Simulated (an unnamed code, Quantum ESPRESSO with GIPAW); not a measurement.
# From a field gradient to a quadrupolar line: 17O in ZnC2O4

A plane-wave PAW calculation (PBEsol, the unnamed code) gives this electric field gradient, in 10²¹ V/m² and Cartesian axes, at one O site of ZnC2O4 (atom 4; non-bridging on Zn; site symmetry 1):

```
      8.4456       -3.4736       -2.8551
     -3.4736       -4.1431       -3.8449
     -2.8551       -3.8449       -4.3024
```

17O has spin 5/2, Q = -0.02558 barn and |γ|/2π = 5.7742 MHz/T. The cell is the P2_1/c form of a database entry, atoms relaxed, static and at 0 K. The PAW files were made for PBE.

**Task.** Find C_Q, η_Q and ν_Q, and the shift and width of the central transition under fast MAS at 18.8 T and 20 T.

1. The tensor is symmetric and traceless. Its eigenvalues, ordered by size, are V_xx = -0.3975, V_yy = -9.2025 and V_zz = 9.6001.

2. η_Q = (V_xx − V_yy)/V_zz = 0.917.

3. C_Q = eQV_zz/h. One unit of 10²¹ V/m² with one barn gives 24.18 MHz, so C_Q = 24.18 × −0.02558 × 9.6001 = -5.938 MHz. A spectrum shows its size, not its sign.

4. ν_Q = 3C_Q/[2I(2I−1)] = 0.891 MHz in size, and P_Q = |C_Q|√(1 + η²/3) = 6.719 MHz.

5. The resonances lie at ν0 = 108.56 and 115.48 MHz, so ν_Q/ν0 is 0.008 at most and second order holds. The centre of gravity moves by δ_Q = −(3/40)(P_Q/ν0)² F × 10⁶ ppm, with F = [I(I+1) − 3/4]/[I²(2I−1)²] = 0.08: -23.0 ppm at 18.8 T and -20.3 ppm at 20 T.

6. Summing the second-order term over orientations gives a full width of 51.1 ppm (5.5 kHz) and 45.2 ppm (5.2 kHz). In ppm both fall as 1/B²: (18.8/20)² = 0.884. The spinning rate must pass the static width for this shape to show cleanly.

Cost of the run (unnamed code, SCF and fields at the nuclei, PBEsol, ZnC2O4, 14 atoms, k-mesh 5×4×4, cutoff 420 eV): 3.8 s of wall time on 4 threads of Intel Xeon Platinum 8259CL at 2.50GHz (Skylake/Cascade Lake), shared host.

[Banner, clock, file and message-heading lines were taken out of the pw.x and gipaw.x logs.]

[Logs are printed without paths, hosts, clocks, repeated set-up lines and the standing remarks that a program may print on its own settings, such as how far it seeks lower states.]

[Hosts, paths, dates, database ids (printed as entryN), source tags and the programs' standing remarks are cut or masked in the printed files.]

[This study's Quantum ESPRESSO runs used a patched development version (8.0dev).]
